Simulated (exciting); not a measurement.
# Ag L₃-edge absorption of Ag3SI, all-electron BSE

How far do the exchange and direct terms reshape the Ag L₃ edge of Ag3SI?

Main program and level: exciting sodium; X-ray absorption, core-level Bethe-Salpeter equation, exchange and statically screened direct term, Tamm-Dancoff, all-electron LAPW+lo LDA.

Report form: the programs' logs are mostly left out.

## 1. Set-up

It takes space group R3 (No. 146, trigonal). Conventional cell: a = 6.883 Å, b = 6.883 Å, c = 8.430 Å, α = 90.00°, β = 90.00°, γ = 120.00°. I has 6 Ag at 3.02 to 3.16 Å nearest. Nearest to Ag lie 2 S at 2.52 to 2.54 Å and 4 Ag at 3.01 to 3.11 Å and 2 I at 3.02 to 3.16 Å. Nearest to S lie 6 Ag at 2.52 to 2.54 Å. Farther neighbours and most contacts between anions are not listed.

As a file:

```cif
data_structure
_symmetry_space_group_name_H-M 'R3:H'
_symmetry_Int_Tables_number 146
_cell_length_a 6.8834
_cell_length_b 6.8834
_cell_length_c 8.4304
_cell_angle_alpha 90.000
_cell_angle_beta 90.000
_cell_angle_gamma 120.000
_cell_volume 345.92
loop_
_atom_site_label
_atom_site_type_symbol
_atom_site_symmetry_multiplicity
_atom_site_Wyckoff_symbol
_atom_site_fract_x
_atom_site_fract_y
_atom_site_fract_z
_atom_site_occupancy
I1 I 3 a 0.00000 0.00000 0.50000 1
Ag1 Ag 9 b 0.41050 0.94900 0.47900 1
S1 S 3 a 0.00000 0.00000 0.03190 1
```

Differences between curves are given as r.m.s. difference over r.m.s. height.

## 2. The self-consistent potential

The species files are the program's own, with muffin-tin radii set in the input.

Input file input.xml:

```
<input>
  <title>Ag3SI</title>
  <structure speciespath="." autormt="false" epslat="1.0e-5">
    <crystal>
      <basevect>6.5038452570 3.7549968099 5.3103674153</basevect>
      <basevect>-6.5038452570 3.7549968099 5.3103674153</basevect>
      <basevect>0.0000000000 -7.5099936199 5.3103674153</basevect>
    </crystal>
    <species speciesfile="I.xml" rmt="2.300">
      <atom coord="0.5000000000 0.5000000000 0.5000000000"/>
    </species>
    <species speciesfile="Ag.xml" rmt="2.300">
      <atom coord="0.8895000000 0.0175000000 0.5300000000"/>
      <atom coord="0.0175000000 0.5300000000 0.8895000000"/>
      <atom coord="0.5300000000 0.8895000000 0.0175000000"/>
    </species>
    <species speciesfile="S.xml" rmt="2.300">
      <atom coord="0.0319000000 0.0319000000 0.0319000000"/>
    </species>
  </structure>
  <groundstate do="fromscratch" xctype="LDA_PW" ngridk="3 3 3" rgkmax="7" gmaxvr="14" nempty="8" swidth="0.001" maxscl="100" epsengy="1e-5"/>
</input>
```

On the command line:

```
$ OMP_NUM_THREADS=1 mpirun -n 4 exciting
```

It took 72 s on 4 MPI ranks of Intel Xeon at 2.70GHz, shared host.

The mesh shows a gap of 0.51 eV. Core levels (Dirac, from the valence top):

```csv
atom,level,energy (eV)
Ag,2s1/2,-3718.7
Ag,2p1/2,-3457.6
Ag,2p3/2,-3282.5
Ag,3s1/2,-677.8
Ag,3p1/2,-573.8
Ag,3p3/2,-542.9
Ag,3d3/2,-358.1
Ag,3d5/2,-351.9
```

## 3. A richer basis for the empty states

Each species file gets more local orbitals, built from u and its energy derivative at 0.15 Ha and u at 0.9 Ha.

input.xml is that of step 2.

Input file SPECIES.xml, added lines:

```
<lo l="L">  <!-- L = 0, 1, 2 -->
  <wf matchingOrder="0" trialEnergy="0.1500" searchE="false"/>
  <wf matchingOrder="1" trialEnergy="0.1500" searchE="false"/>
  <wf matchingOrder="0" trialEnergy="0.9000" searchE="false"/>
</lo>
```

On the command line:

```
$ OMP_NUM_THREADS=1 mpirun -n 4 exciting
```

Run time: 64 s. Hardware: 4 MPI ranks.

Against the first ground state the total energy moves by -8 meV an atom and the gap by 0.00 eV.

## 4. Screening, kernels and BSE for Ag atom 2

The absorber has 2 S at 2.52 Å, 1 I at 3.02 Å and 1 I at 3.16 Å (4-fold, site symmetry 1).

input.xml: that of step 3 with these lines changed.

```diff
@@ -20,3 +20,19 @@
   </structure>
-  <groundstate do="fromscratch" xctype="LDA_PW" ngridk="3 3 3" rgkmax="7" gmaxvr="14" nempty="8" swidth="0.001" maxscl="100" epsengy="1e-5"/>
+  <groundstate do="skip" xctype="LDA_PW" ngridk="3 3 3" rgkmax="7" gmaxvr="14" nempty="8" swidth="0.001" maxscl="100" epsengy="1e-5"/>
+  <xs xstype="BSE" ngridk="3 3 3" ngridq="3 3 3" vkloff="0.097 0.273 0.493" rgkmax="7" nempty="43" gqmax="3" lmaxapwwf="5" lmaxemat="3" broad="0.04410" tevout="true">
+    <energywindow intv="120.206 121.823" points="439"/>
+    <screening screentype="full" nempty="71"/>
+    <BSE xas="true" xasspecies="2" xasatom="1" xasedge="L3" bsetype="singlet" nstlxas="1 39"/>
+    <qpointset>
+      <qpoint>0 0 0</qpoint>
+    </qpointset>
+    <plan>
+      <doonly task="xsgeneigvec"/>
+      <doonly task="writepmatxs"/>
+      <doonly task="scrgeneigvec"/>
+      <doonly task="scrwritepmat"/>
+      <doonly task="screen"/>
+      <doonly task="scrcoulint"/>
+    </plan>
+  </xs>
 </input>
```

Input file input.xml for the exchange start (cutoff and plan only):

```
  gqmax="2"
  <plan>
    <doonly task="exccoulint"/>
  </plan>
```

Input file input.xml for the last start (plan only):

```
  <plan>
    <doonly task="bse"/>
  </plan>
```

On the command line:

```
$ OMP_NUM_THREADS=1 mpirun -n 4 exciting
$ OMP_NUM_THREADS=1 mpirun -n 4 exciting
$ OMP_NUM_THREADS=4 exciting
```

Elapsed: 21 min, on 4 MPI ranks.

Wall time by task: xsgeneigvec 9.7 s, writepmatxs 14 s, scrgeneigvec 7.6 s, scrwritepmat 9.5 s, screen 3.8 min, scrcoulint 3.7 min, exccoulint 10 min, bse 2 min.

The Ag L₃ spectrum of Ag atom 2 (energy from the Kohn–Sham onset, core level to the lowest empty state found on the meshes used, 3282.98 eV; the ground-state mesh sets it, and the shifted mesh has its lowest transition 0.85 eV above it; Im ε scaled to the maximum of the singlet run; cut below the end of the band set):

```csv
E (eV),isotropic,ε ⊥ c,ε ∥ c
-9.5,0.03,0.03,0.03
-9.0,0.03,0.03,0.03
-8.5,0.03,0.03,0.03
-8.0,0.03,0.03,0.03
-7.5,0.04,0.04,0.04
-7.0,0.04,0.04,0.04
-6.5,0.04,0.04,0.04
-6.0,0.05,0.05,0.05
-5.5,0.05,0.05,0.05
-5.0,0.06,0.06,0.06
-4.5,0.06,0.06,0.06
-4.0,0.07,0.07,0.07
-3.5,0.08,0.08,0.08
-3.0,0.10,0.10,0.10
-2.5,0.11,0.11,0.11
-2.0,0.14,0.13,0.14
-1.5,0.17,0.17,0.17
-1.0,0.21,0.21,0.21
-0.5,0.28,0.28,0.28
0.0,0.39,0.39,0.39
0.5,0.53,0.53,0.52
1.0,0.68,0.68,0.67
1.5,0.79,0.79,0.79
2.0,0.83,0.82,0.85
2.5,0.84,0.82,0.87
3.0,0.85,0.83,0.89
3.5,0.88,0.86,0.92
4.0,0.90,0.88,0.93
4.5,0.90,0.89,0.93
5.0,0.91,0.90,0.93
5.5,0.90,0.90,0.92
6.0,0.90,0.90,0.91
6.5,0.91,0.91,0.91
7.0,0.93,0.93,0.92
7.5,0.94,0.95,0.93
8.0,0.97,0.98,0.95
8.5,0.99,1.01,0.97
9.0,1.00,1.01,0.97
9.5,1.00,1.01,0.96
10.0,1.00,1.02,0.96
10.5,0.99,1.00,0.96
11.0,0.96,0.97,0.93
11.5,0.93,0.94,0.91
12.0,0.92,0.93,0.91
12.5,0.92,0.92,0.91
13.0,0.91,0.91,0.90
13.5,0.90,0.90,0.89
14.0,0.89,0.89,0.89
14.5,0.89,0.89,0.89
15.0,0.90,0.90,0.90
15.5,0.91,0.91,0.90
16.0,0.92,0.92,0.92
16.5,0.93,0.92,0.94
17.0,0.92,0.91,0.94
17.5,0.90,0.89,0.91
18.0,0.88,0.87,0.90
18.5,0.87,0.85,0.89
19.0,0.86,0.85,0.89
19.5,0.86,0.85,0.88
```

Maxima (height): 8.9 eV (1.00) and 16.6 eV (0.93).

The Hamiltonian has 4212 rows. The lowest groups of eigenvalues and the brightest ones, on the scale above (the program counts from the shifted mesh's onset, 0.85 eV higher). Core spinors bring spin-forbidden partners, so dark means forbidden by spin or by symmetry, and the shifted mesh splits states that symmetry would keep together:

```csv
energy (eV),states within 10 meV,relative strength
0.529,4,0.76
0.653,4,0.11
1.007,4,0.51
1.118,4,0.72
1.237,4,0.079
1.332,4,0.22
1.393,4,1.00
1.528,4,0.51
1.682,4,0.39
3.797,4,0.39
```

## 5. Independent particles

input.xml: that of step 4 with these lines changed.

```diff
@@ -24,3 +24,3 @@
     <screening screentype="full" nempty="71"/>
-    <BSE xas="true" xasspecies="2" xasatom="1" xasedge="L3" bsetype="singlet" nstlxas="1 39"/>
+    <BSE xas="true" xasspecies="2" xasatom="1" xasedge="L3" bsetype="IP" nstlxas="1 39"/>
     <qpointset>
@@ -29,8 +29,3 @@
     <plan>
-      <doonly task="xsgeneigvec"/>
-      <doonly task="writepmatxs"/>
-      <doonly task="scrgeneigvec"/>
-      <doonly task="scrwritepmat"/>
-      <doonly task="screen"/>
-      <doonly task="scrcoulint"/>
+      <doonly task="bse"/>
     </plan>
```

On the command line:

```
$ OMP_NUM_THREADS=4 exciting
```

Elapsed: 3 s, on 4 threads.

Maxima (height): 10.9 eV (0.94); the curve is highest at the end of the window. Against the singlet run the r.m.s. difference is 17 %. Moving the earlier curve by +1.5 eV leaves 10 %. The highest maximum lies at 10.9 eV (0.94), against 8.9 eV (1.00).

## 6. Exchange alone

input.xml: that of step 5 with these lines changed.

```diff
@@ -24,3 +24,3 @@
     <screening screentype="full" nempty="71"/>
-    <BSE xas="true" xasspecies="2" xasatom="1" xasedge="L3" bsetype="IP" nstlxas="1 39"/>
+    <BSE xas="true" xasspecies="2" xasatom="1" xasedge="L3" bsetype="RPA" nstlxas="1 39"/>
     <qpointset>
```

On the command line:

```
$ OMP_NUM_THREADS=4 exciting
```

Run time: 1.7 min. Hardware: 4 threads.

Maxima (height): 10.9 eV (0.94); the curve is highest at the end of the window. The spectrum is that of the independent-particle run within 1 %.

## 7. Direct term alone

input.xml: that of step 6 with these lines changed.

```diff
@@ -24,3 +24,3 @@
     <screening screentype="full" nempty="71"/>
-    <BSE xas="true" xasspecies="2" xasatom="1" xasedge="L3" bsetype="RPA" nstlxas="1 39"/>
+    <BSE xas="true" xasspecies="2" xasatom="1" xasedge="L3" bsetype="triplet" nstlxas="1 39"/>
     <qpointset>
```

On the command line:

```
$ OMP_NUM_THREADS=4 exciting
```

Wall time 1.7 min (4 threads).

Maxima (height): 8.9 eV (1.00) and 16.6 eV (0.93). The spectrum is that of the singlet run within 1 %.

## 8. Coarser mesh

Changed against the first singlet run: k mesh from 3×3×3 to 2×2×2.

input.xml: that of step 7 with these lines changed.

```diff
@@ -21,6 +21,6 @@
   <groundstate do="skip" xctype="LDA_PW" ngridk="3 3 3" rgkmax="7" gmaxvr="14" nempty="8" swidth="0.001" maxscl="100" epsengy="1e-5"/>
-  <xs xstype="BSE" ngridk="3 3 3" ngridq="3 3 3" vkloff="0.097 0.273 0.493" rgkmax="7" nempty="43" gqmax="3" lmaxapwwf="5" lmaxemat="3" broad="0.04410" tevout="true">
+  <xs xstype="BSE" ngridk="2 2 2" ngridq="2 2 2" vkloff="0.097 0.273 0.493" rgkmax="7" nempty="43" gqmax="3" lmaxapwwf="5" lmaxemat="3" broad="0.04410" tevout="true">
     <energywindow intv="120.206 121.823" points="439"/>
     <screening screentype="full" nempty="71"/>
-    <BSE xas="true" xasspecies="2" xasatom="1" xasedge="L3" bsetype="triplet" nstlxas="1 39"/>
+    <BSE xas="true" xasspecies="2" xasatom="1" xasedge="L3" bsetype="singlet" nstlxas="1 39"/>
     <qpointset>
@@ -29,3 +29,8 @@
     <plan>
-      <doonly task="bse"/>
+      <doonly task="xsgeneigvec"/>
+      <doonly task="writepmatxs"/>
+      <doonly task="scrgeneigvec"/>
+      <doonly task="scrwritepmat"/>
+      <doonly task="screen"/>
+      <doonly task="scrcoulint"/>
     </plan>
```

Input file input.xml for the exchange start (cutoff and plan only):

```
  gqmax="2"
  <plan>
    <doonly task="exccoulint"/>
  </plan>
```

Input file input.xml for the last start (plan only):

```
  <plan>
    <doonly task="bse"/>
  </plan>
```

On the command line:

```
$ OMP_NUM_THREADS=1 mpirun -n 4 exciting
$ OMP_NUM_THREADS=1 mpirun -n 4 exciting
$ OMP_NUM_THREADS=4 exciting
```

Elapsed: 4.7 min, on 4 MPI ranks.

Wall time by task: xsgeneigvec 7.6 s, writepmatxs 8.3 s, scrgeneigvec 4.8 s, scrwritepmat 7.6 s, screen 28 s, scrcoulint 27 s, exccoulint 3.2 min, bse 3.8 s.

These settings are cheaper. The spectrum differs from the singlet run by 6 % r.m.s. The highest maximum lies at 10.4 eV (1.05), against 8.9 eV (1.00). The first bright state moves from 0.53 to 0.88 eV. The lowest bare transition of this run lies at 1.42 eV, against 0.85. A coarse mesh samples few band energies, and it inflates the long-range part of the attraction.

```csv
E (eV),first run,this run
-9.0,0.03,0.03
-8.0,0.03,0.03
-7.0,0.04,0.04
-6.0,0.05,0.05
-5.0,0.06,0.06
-4.0,0.07,0.08
-3.0,0.10,0.10
-2.0,0.14,0.14
-1.0,0.21,0.23
0.0,0.39,0.42
1.0,0.68,0.78
2.0,0.83,0.97
3.0,0.85,0.84
4.0,0.90,0.82
5.0,0.91,0.84
6.0,0.90,0.85
7.0,0.93,0.90
8.0,0.97,0.97
9.0,1.00,0.98
10.0,1.00,1.04
11.0,0.96,1.04
12.0,0.92,0.99
13.0,0.91,0.88
14.0,0.89,0.83
15.0,0.90,0.88
16.0,0.92,0.93
17.0,0.92,0.94
18.0,0.88,0.88
19.0,0.86,0.89
```

## 9. From independent particles to the full kernel

```csv
level,curve passes 0.15 (eV),highest maximum (eV),its height
IP,-0.5,10.9,0.94
RPA,-0.5,10.9,0.94
direct only,-1.7,8.9,1.00
singlet,-1.7,8.9,1.00
```

```csv
E (eV),IP,RPA,direct only,singlet
-9.0,0.02,0.02,0.03,0.03
-8.0,0.03,0.03,0.03,0.03
-7.0,0.03,0.03,0.04,0.04
-6.0,0.04,0.04,0.05,0.05
-5.0,0.04,0.04,0.06,0.06
-4.0,0.05,0.05,0.07,0.07
-3.0,0.07,0.07,0.10,0.10
-2.0,0.09,0.09,0.14,0.14
-1.0,0.12,0.12,0.21,0.21
0.0,0.20,0.20,0.39,0.39
1.0,0.35,0.35,0.68,0.68
2.0,0.57,0.57,0.83,0.83
3.0,0.67,0.67,0.85,0.85
4.0,0.73,0.73,0.90,0.90
5.0,0.78,0.78,0.91,0.91
6.0,0.79,0.79,0.90,0.90
7.0,0.79,0.79,0.93,0.93
8.0,0.82,0.82,0.97,0.97
9.0,0.88,0.88,1.00,1.00
10.0,0.92,0.92,1.00,1.00
11.0,0.94,0.94,0.96,0.96
12.0,0.93,0.93,0.92,0.92
13.0,0.93,0.93,0.91,0.91
14.0,0.92,0.92,0.89,0.89
15.0,0.93,0.93,0.90,0.90
16.0,0.96,0.96,0.92,0.92
17.0,1.01,1.01,0.92,0.92
18.0,1.02,1.02,0.88,0.88
19.0,1.02,1.02,0.86,0.86
```

## 10. Summary of results

* absorber and edge: Ag L₃, atom 2
* surroundings: 2 S at 2.52 Å, 1 I at 3.02 Å and 1 I at 3.16 Å (4-fold, site symmetry 1)
* first bright state: 0.53 eV from the Kohn–Sham onset, on this mesh
* highest maximum: 8.9 eV
* cost of the BSE run: 21 min on 4 MPI ranks of Intel Xeon at 2.70GHz, shared host; the last task ran on as many threads

In words: Is a core exciton bound? Undecided on this mesh: the first bright state (over 5 % of the brightest) lies at 0.53 eV from the Kohn–Sham onset and at -0.32 eV from the lowest bare transition of its own mesh. Exchange alone changes the independent-particle spectrum by 0.0 % r.m.s. Leaving exchange out of the full kernel changes the spectrum by 0.0 % r.m.s. A mesh of 27 points doesn't converge binding energies, and fine structure above the first lines is partly noise of the mesh. The kernel cutoff is low for a compact core orbital, so the effect of exchange is a lower bound. The zero comes from the unshifted 3×3×3 ground-state mesh; it is exact only where the band minimum lies on that mesh. The conduction states carry no spin here, so the exchange coupling to the spinor core hole is only partly held. This core level is treated alone, with no coupling to its spin–orbit partner. The Kohn–Sham onset, 3283 eV, is no photon energy (tabulated edge of the element: 3351 eV): the scale needs a rigid shift. No quasiparticle correction widens the gap or stretches the bands. Vibrations and energy-dependent lifetimes are left out. The structure is a published determination, not relaxed.

[Logs are printed without paths, hosts, clocks, repeated set-up lines and the standing remarks that a program may print on its own settings, such as how far it seeks lower states.]

[Hosts, paths, dates, database ids (printed as entryN), source tags and the programs' standing remarks are cut or masked in the printed files.]
